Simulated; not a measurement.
# The complex V_C-V_C in C (Fd-3m) at charge −2, part 2 of 2

Wanted: the geometry of V_C-V_C at charge −2 in C (Fd-3m), and the states that it brings. We take a cell of 128 host atoms with 2 C taken out.

Plane-wave PAW DFT, PBEsol; relaxation and single points of a defect supercell at fixed charge in a uniform background.

So far: The structure; Relaxing the atoms, PBEsol.

## 2. Relaxing the atoms, PBEsol (continued)

Level of this step: plane-wave PAW DFT, PBEsol; relaxation of all atoms of a defect supercell at fixed charge in a uniform background; PAW set soft_1.

The steps of the relaxation:

| step | energy less that of the first step (eV) | largest force component (eV/Å) |
| --- | --- | --- |
| 1 | 0.0000 | 3.4623 |
| 2 | -5.8749 | 1.7549 |
| 3 | -7.3555 | 0.1322 |
| 4 | -7.2634 | 0.8187 |
| 5 | -7.3639 | 0.0503 |
| 6 | -7.3649 | 0.0403 |
| 7 | -7.3646 | 0.0601 |
| 8 | -7.3653 | 0.0031 |

Relaxation steps 4, 7 were tried and not accepted.

The atoms that moved most (Å, from the sites as typed, ahead of the random displacement, the mean shift of all atoms taken out):

| atom | dx | dy | dz | length |
| --- | --- | --- | --- | --- |
| C53 | -0.056 | -0.058 | -0.058 | 0.099 |
| C84 | 0.056 | 0.058 | 0.058 | 0.099 |
| C54 | 0.032 | 0.044 | -0.042 | 0.069 |
| C83 | -0.032 | -0.044 | 0.042 | 0.069 |
| C77 | -0.032 | 0.042 | -0.044 | 0.069 |
| C60 | 0.032 | -0.042 | 0.044 | 0.069 |
| C24 | -0.023 | 0.014 | 0.020 | 0.034 |
| C113 | 0.023 | -0.014 | -0.020 | 0.034 |

The largest force component ends at 0.0031 eV/Å, within the tolerance of 0.02 eV/Å. The energy fell by 7.37 eV, counted from the randomly displaced start.

The atoms nearest to the centre after the run:

| atom | distance (Å) |
| --- | --- |
| C77 | 1.996 |
| C83 | 1.997 |
| C54 | 1.999 |
| C60 | 1.999 |
| C84 | 2.027 |
| C53 | 2.032 |
| C55 | 2.603 |
| C76 | 2.603 |
| C61 | 2.603 |
| C82 | 2.603 |
| C85 | 2.609 |
| C91 | 2.609 |
| C46 | 2.612 |
| C78 | 2.613 |
| C52 | 2.613 |
| C89 | 2.613 |

## 3. Levels and charges at this geometry

Defect states can disperse in a cell of this size, so the energy is taken again at a 2×2×2 shifted mesh, on the relaxed structure. This run also reports how far each state near the gap is spread, and the spin density at the nuclei.

The sampling is now a 2×2×2 shifted mesh.

Input file qm2_M2.point/input.yaml:

```yaml
crystal:
  checkpoint: "../qm2_M2.relax.run"
  host: checkpoint
total_charge: -2
basis:
  ecutwfc: 420
  xc_grid: 2
hamiltonian:
  xc: pbesol
  pseudopotentials: { kind: paw, paw: { folder: soft_1 }, xc_functional: pbe }
kpoints:
  mp_grid: { grid: [2, 2, 2], shift: [0.5, 0.5, 0.5] }
magnetization:
  spin_polarized: true
  initial_magnetization: 2
  spin_locking: { lock_magnetization: hard }
scf:
  occupations: { method: fermi_dirac, width: 0.01 }
  max_iter: 80
output:
  forces: true
  eigenvalues: true
  charged_corrections:
    epsilon: 5.87
    static_epsilon: 5.87
    defect_position: [0.40625, 0.53125, 0.53125]
  eigenstates: { localisation: true }
  populations: true
  efg: {}
checkpoint:
  read: "../qm2_M2.relax.run"
  write: "../qm2_M2.point.run"
  compress: false
  write_wavefunctions: false
  write_every: 100000
```

On the command line:

```console
dft run input.yaml --threads 4 --pin off --max-ram 15073MiB --backend cpu --events-out ev --progress --plain --runs-dir out
```

Numbers of over 12 decimals in the logs are rounded to 6 here.

The program printed:

```text
[...]
Warning: the atoms were moved onto the symmetric positions of the space group found under crystal.symmetry.tolerance 1.0e-5 (fractional; [...]
Warning: checkpoint.read: the run can stay near the saved state's solution: 72 site(s) moved relative to the saved geometry (max |Δs| = 7.873e-6 fractional); [...]
crystal.checkpoint: the structure is that of <dir>, a `relax` run, at its step 8: its result, under pbesol at a charge of -2 e; 126 atoms read, 0 with a starting moment; crystal.structure_sha256 for this input is
[...]
Crystal: 126 atoms, lattice volume = 718.100 Å³
Basis set: ecut = 420 eV, 14163 PW (Γ), exchange–correlation on 144×144×144 points (8 copies of the dense FFT grid, shifted against one another)
Bands: 380, of which v1, the nominal top of the filled ones, is band 253 counted from 1 (252 counted from 0)
Symmetry: 2 space group operations
[...]
k-points: 4 of 8
[...]
Starting moments: Σ|m| = 2 μB on 126 of 126 sites; this step starts from the density that it was given
[...]
iter 1 solved again at ethr=1.21e-5 eV; its pass at ethr=3.10e-3 eV (dr2=6.10e-2 eV) is discarded
SCF iter   1: F=—  HF=-31041.013172 eV  |F-HF|=—  |Δ(HF+E_count)|=         —  Δρ=2.85e-3 (↑1.37e-3 ↓2.85e-3)  dr2=5.90e-2  dr2_m=1.77e-2  M=2.000 μB ∫|m|=2.172 μB  β_m=0.30  ethr=1.21e-5  ⟨swp⟩=11.2  Hψ=22448  notcnv=0  defer=3
[...]
spin=Collinear: Kerker preconditioning applied to the charge; magnetization (m = ρ↑ − ρ↓) channel mixes plain (no charge-response kernel on spin).
SCF iter   2: F=—  HF=-31041.016376 eV  |F-HF|=—  |Δ(HF+E_count)|=   3.20e-3  Δρ=2.16e-3 (↑1.19e-3 ↓2.16e-3)  dr2=3.00e-2  dr2_m=1.24e-2  M=2.000 μB ∫|m|=2.168 μB  β_m=0.65  ethr=1.17e-5  ⟨swp⟩=2.1  Hψ=3735  notcnv=0  defer=12
[...]
SCF iter   9: F=-31041.034954 eV  HF=-31041.034954 eV  |F-HF|=9.79e-10  |Δ(HF+E_count)|=   4.07e-8  Δρ=6.42e-7 (↑5.64e-7 ↓6.42e-7)  dr2=6.11e-9  dr2_m=7.29e-10  M=2.000 μB ∫|m|=2.146 μB  ethr=1.70e-11  ⟨swp⟩=4.2  Hψ=7288  notcnv=0
SCF 1 converged in 9 iterations: F = -31041.034954 eV  dr2 = 6.11e-9
[...]
SCF converged after 9 iterations
[...]
Magnetization: 2.0000 μB (254.0000 up, 252.0000 down)
Absolute magnetization: 2.1475 μB (∫|ρ↑−ρ↓|, with the PAW one-centre terms)
[...]
Per-site moments (μB) at R_I (Å): [(0.000275173, 0.634933), (0.000106828, 0.634879), (0.00086039, 0.634639), [... 123 left out ...]
Free energy (F): -31041.034954 eV
[...]
Internal energy: -31041.033184 eV  (E = F + TS)
E sigma→0 (E₀):  -31041.034069 eV
Entropy (-TS):   -0.001770 eV (-0.014 meV/atom)
Fermi energy:    15.432387 (↑ 15.404434, ↓ 15.432387) eV
[...]
--- Forces (eV/Å), atoms counted from 1 ---
  atom   1  C      0.02393163     0.03499521     0.03450431
  atom   2  C     -0.02144484    -0.02889359    -0.02901666
  [... 50 atoms left out ...]
  atom  53  C      0.19144506     0.22622506     0.22216870
  atom  54  C     -0.05033496     0.02536561     0.16142833
  atom  55  C     -0.05823870    -0.03445988     0.01923936
  [... 4 atoms left out ...]
  atom  60  C     -0.04568683     0.16381842     0.02657875
  atom  61  C     -0.05800938     0.01735808    -0.03329960
  [... 14 atoms left out ...]
  atom  76  C      0.05800938    -0.01735808     0.03329960
  atom  77  C      0.04568683    -0.16381842    -0.02657875
  [... 4 atoms left out ...]
  atom  82  C      0.05823870     0.03445988    -0.01923936
  atom  83  C      0.05033496    -0.02536561    -0.16142833
  atom  84  C     -0.19144506    -0.22622506    -0.22216870
  [... 42 atoms left out ...]
  max |Σ_I F_I| component: 1.11e-16 eV/Å
--- PAW observables at the nuclei: V_zz in 10²¹ V/m², potentials from the cell's mean, atoms counted from 1 ---
  [... 104 lines on atoms farther from the defect left out ...]
  atom  53  C  V_zz =    -1.637090   η = 0.0088   by run symmetry: allowed
            electrostatic potential = -420.472295 V   contact ρ = 860.509063 e/Å³   contact ρ_s (e/Å³): all electrons +1.040821, valence +1.355328
  atom  54  C  V_zz =    -1.542807   η = 0.0199   by run symmetry: allowed
[...]
atom  55  C  V_zz =    -0.773572   η = 0.7912   by run symmetry: allowed
[...]
atom  60  C  V_zz =    -1.540583   η = 0.0205   by run symmetry: allowed
[...]
atom  61  C  V_zz =    -0.772919   η = 0.7935   by run symmetry: allowed
[...]
atom  76  C  V_zz =    -0.772919   η = 0.7935   by run symmetry: allowed
[...]
atom  77  C  V_zz =    -1.540583   η = 0.0205   by run symmetry: allowed
[...]
atom  82  C  V_zz =    -0.773572   η = 0.7912   by run symmetry: allowed
[...]
atom  83  C  V_zz =    -1.542807   η = 0.0199   by run symmetry: allowed
[...]
atom  84  C  V_zz =    -1.637090   η = 0.0088   by run symmetry: allowed
[...]
--- Charged-cell corrections in eV (Makov–Payne, q = -2.000 e, ε = 5.870) ---
[...]
E_corr1          = +1.582420  (monopole, q²α_M/2εL)
[...]
--- Band table (eV; the first three rows and the last of 8) ---
[...]
[... further k-points left out ...]
--- Löwdin populations: 126 sites ---
  site symbol       q [e]    m [muB]
     0      C      3.9973     0.0005
     1      C      3.9972     0.0001
  [... 50 atoms left out ...]
    52      C      4.1137     0.4431
    53      C      4.1348     0.1964
    54      C      3.9818     0.0025
  [... 4 atoms left out ...]
    59      C      4.1347     0.1962
    60      C      3.9818     0.0025
  [... 14 atoms left out ...]
    75      C      3.9818     0.0025
    76      C      4.1347     0.1962
  [... 4 atoms left out ...]
    81      C      3.9818     0.0025
    82      C      4.1348     0.1964
    83      C      4.1137     0.4431
  [... 42 atoms left out ...]
  spilling = 0.003572 (of n_electrons = 506.000000)
```

Run time: 2.3 min. Hardware: 4 threads of Arm Neoverse V2, shared host; peak memory 5.7 GiB; 8.9 min of CPU time.

In the SCF lines HF is the Harris–Foulkes energy and dr2 the Hartree energy of the density residual, in eV; the loop may stop once dr2 is under the threshold and the program's other checks hold. Hψ counts applications of the Hamiltonian.

Under PBEsol at a 2×2×2 shifted mesh the largest force component on this structure is 0.23 eV/Å, so it isn't at rest in these settings.

States next to the filling edge at the first k-point, on the run's own zero (eigenstates.tsv). The participation number counts the atoms that a state is spread over, of 126; bands count from 0.

| spin | band | energy (eV) | occupation | participation | largest share on | share |
| --- | --- | --- | --- | --- | --- | --- |
| down | 247 | 12.278 | 1.00 | 37.5 | C54 | 0.07 |
| down | 248 | 12.679 | 1.00 | 117.9 | C44 | 0.01 |
| down | 249 | 12.991 | 1.00 | 88.7 | C53 | 0.03 |
| down | 250 | 13.152 | 1.00 | 15.2 | C60 | 0.11 |
| down | 251 | 15.280 | 1.00 | 10.9 | C54 | 0.15 |
| down | 252 | 15.409 | 0.91 | 9.8 | C53 | 0.21 |
| down | 253 | 16.122 | 0.00 | 9.8 | C53 | 0.21 |
| down | 254 | 16.248 | 0.00 | 9.8 | C60 | 0.16 |
| down | 255 | 17.745 | 0.00 | 115.4 | C12 | 0.01 |
| down | 256 | 17.759 | 0.00 | 110.3 | C14 | 0.01 |
| down | 257 | 17.770 | 0.00 | 115.3 | C43 | 0.01 |
| up | 248 | 12.647 | 1.00 | 116.7 | C44 | 0.01 |
| up | 249 | 12.714 | 1.00 | 18.7 | C54 | 0.10 |
| up | 250 | 12.899 | 1.00 | 113.3 | C53 | 0.02 |
| up | 251 | 14.666 | 1.00 | 11.0 | C53 | 0.19 |
| up | 252 | 14.886 | 1.00 | 10.8 | C60 | 0.15 |
| up | 253 | 15.345 | 1.00 | 10.4 | C53 | 0.20 |
| up | 254 | 15.819 | 0.00 | 9.9 | C54 | 0.16 |
| up | 255 | 17.733 | 0.00 | 116.3 | C12 | 0.01 |
| up | 256 | 17.748 | 0.00 | 110.7 | C14 | 0.01 |
| up | 257 | 17.759 | 0.00 | 114.9 | C43 | 0.01 |
| up | 258 | 17.776 | 0.00 | 113.6 | C33 | 0.01 |

Valence electrons by atom (Löwdin), nearest atoms first, with the excess over far atoms of the same element, which can also hold differences between inequivalent host sites (the log counts sites from 0):

| atom | distance from the centre (Å) | electrons | excess |
| --- | --- | --- | --- |
| C77 | 2.00 | 4.135 | 0.137 |
| C83 | 2.00 | 4.135 | 0.137 |
| C54 | 2.00 | 4.135 | 0.137 |
| C60 | 2.00 | 4.135 | 0.137 |
| C84 | 2.03 | 4.114 | 0.116 |
| C53 | 2.03 | 4.114 | 0.116 |
| C55 | 2.60 | 3.982 | -0.016 |
| C76 | 2.60 | 3.982 | -0.016 |

The largest moments in the atoms' spheres: C84 0.20, C53 0.20, C83 0.09, C54 0.09, C77 0.09, C60 0.09 μB.

Contact couplings A = (2/3) μ0 ge μB gN μN ρs / (2S h), for each element's most abundant magnetic isotope:

| atom | isotope | distance from the centre (Å) | contact spin density (e/Å³) | A (MHz) |
| --- | --- | --- | --- | --- |
| C53 | 13C | 2.03 | 1.04 | 86.7 |
| C84 | 13C | 2.03 | 1.04 | 86.7 |
| C60 | 13C | 2.00 | 0.558 | 46.4 |
| C77 | 13C | 2.00 | 0.558 | 46.4 |
| C54 | 13C | 2.00 | 0.557 | 46.4 |
| C83 | 13C | 2.00 | 0.557 | 46.4 |
| C21 | 13C | 4.43 | 0.138 | 11.5 |
| C116 | 13C | 4.42 | 0.138 | 11.5 |
| C45 | 13C | 4.05 | 0.135 | 11.2 |
| C92 | 13C | 4.05 | 0.135 | 11.2 |

From the caveats of place-levels on the PBEsol run of this state at a 2×2×2 shifted mesh, each cut to its opening words:

- charge −2 (2 μB): it parts from the run at its places by a charge that spreads by about 1.6 Å along one vector (1.4 Å or more is wide), by its potential at epsilon 5.87, taken [...]

## 4. What came out

```
charge                                                                 : −2
total moment                                                           : 2.00 μB, locked in the input
energy over the lowest state of this charge, uncorrected               : 0.13 eV
energy gained in the first finished relaxation of this state as set up : 7.37 eV, from the randomly displaced start
largest displacement from the ideal sites                              : 0.10 Å
atoms nearest to the centre                                            : C 2.00, C 2.00, C 2.00, C 2.00, C 2.03, C 2.03 Å
correction by place-levels, image charge and alignment (PBEsol)        : 2.11 eV
states at the filling edge                                             : filled in part
```

**Reading.** At charge −2 the cell relaxes by 7.37 eV from its start (a figure that depends in part on that start) in its first finished relaxation; after the last one (PBEsol) atoms stand up to 0.10 Å from the ideal sites. place-levels (PBEsol) holds charge −2 at 0 μB (lowest) and 2 μB (0.12 eV over the lowest), and puts (−1/−2) at 2.98 eV above the valence top, with a gap of 4.02 eV. Another run of this charge, with another spin or start, lies 0.13 eV lower under PBEsol at a 2×2×2 shifted mesh, a margin that sampling or further relaxation can turn. The energy fell by 7.365 eV from the randomly displaced start; against the sites as typed, C53 ends farthest off, by 0.10 Å, once the mean shift is taken out. Under PBEsol at a 2×2×2 shifted mesh, some levels at the filling edge are filled in part, under a smearing of 0.01 eV. What this leaves open: PBEsol makes the gap too small and tends to spread out bound carriers; force components of up to 0.23 eV/Å remain in a run at the final settings.

[Logs are printed without paths, hosts, clocks, repeated set-up lines and the standing remarks that a program may print on its own settings, such as how far it seeks lower states.]

[Hosts, paths, dates, database ids (printed as entryN), source tags and the programs' standing remarks are cut or masked in the printed files.]

[A defect's name tells the site on which it was built; relaxed atoms can leave that site.]

[For some hosts the program warned that the k-mesh of the response run may be too coarse for force constants and the static dielectric constant; such warnings are not shown here.]
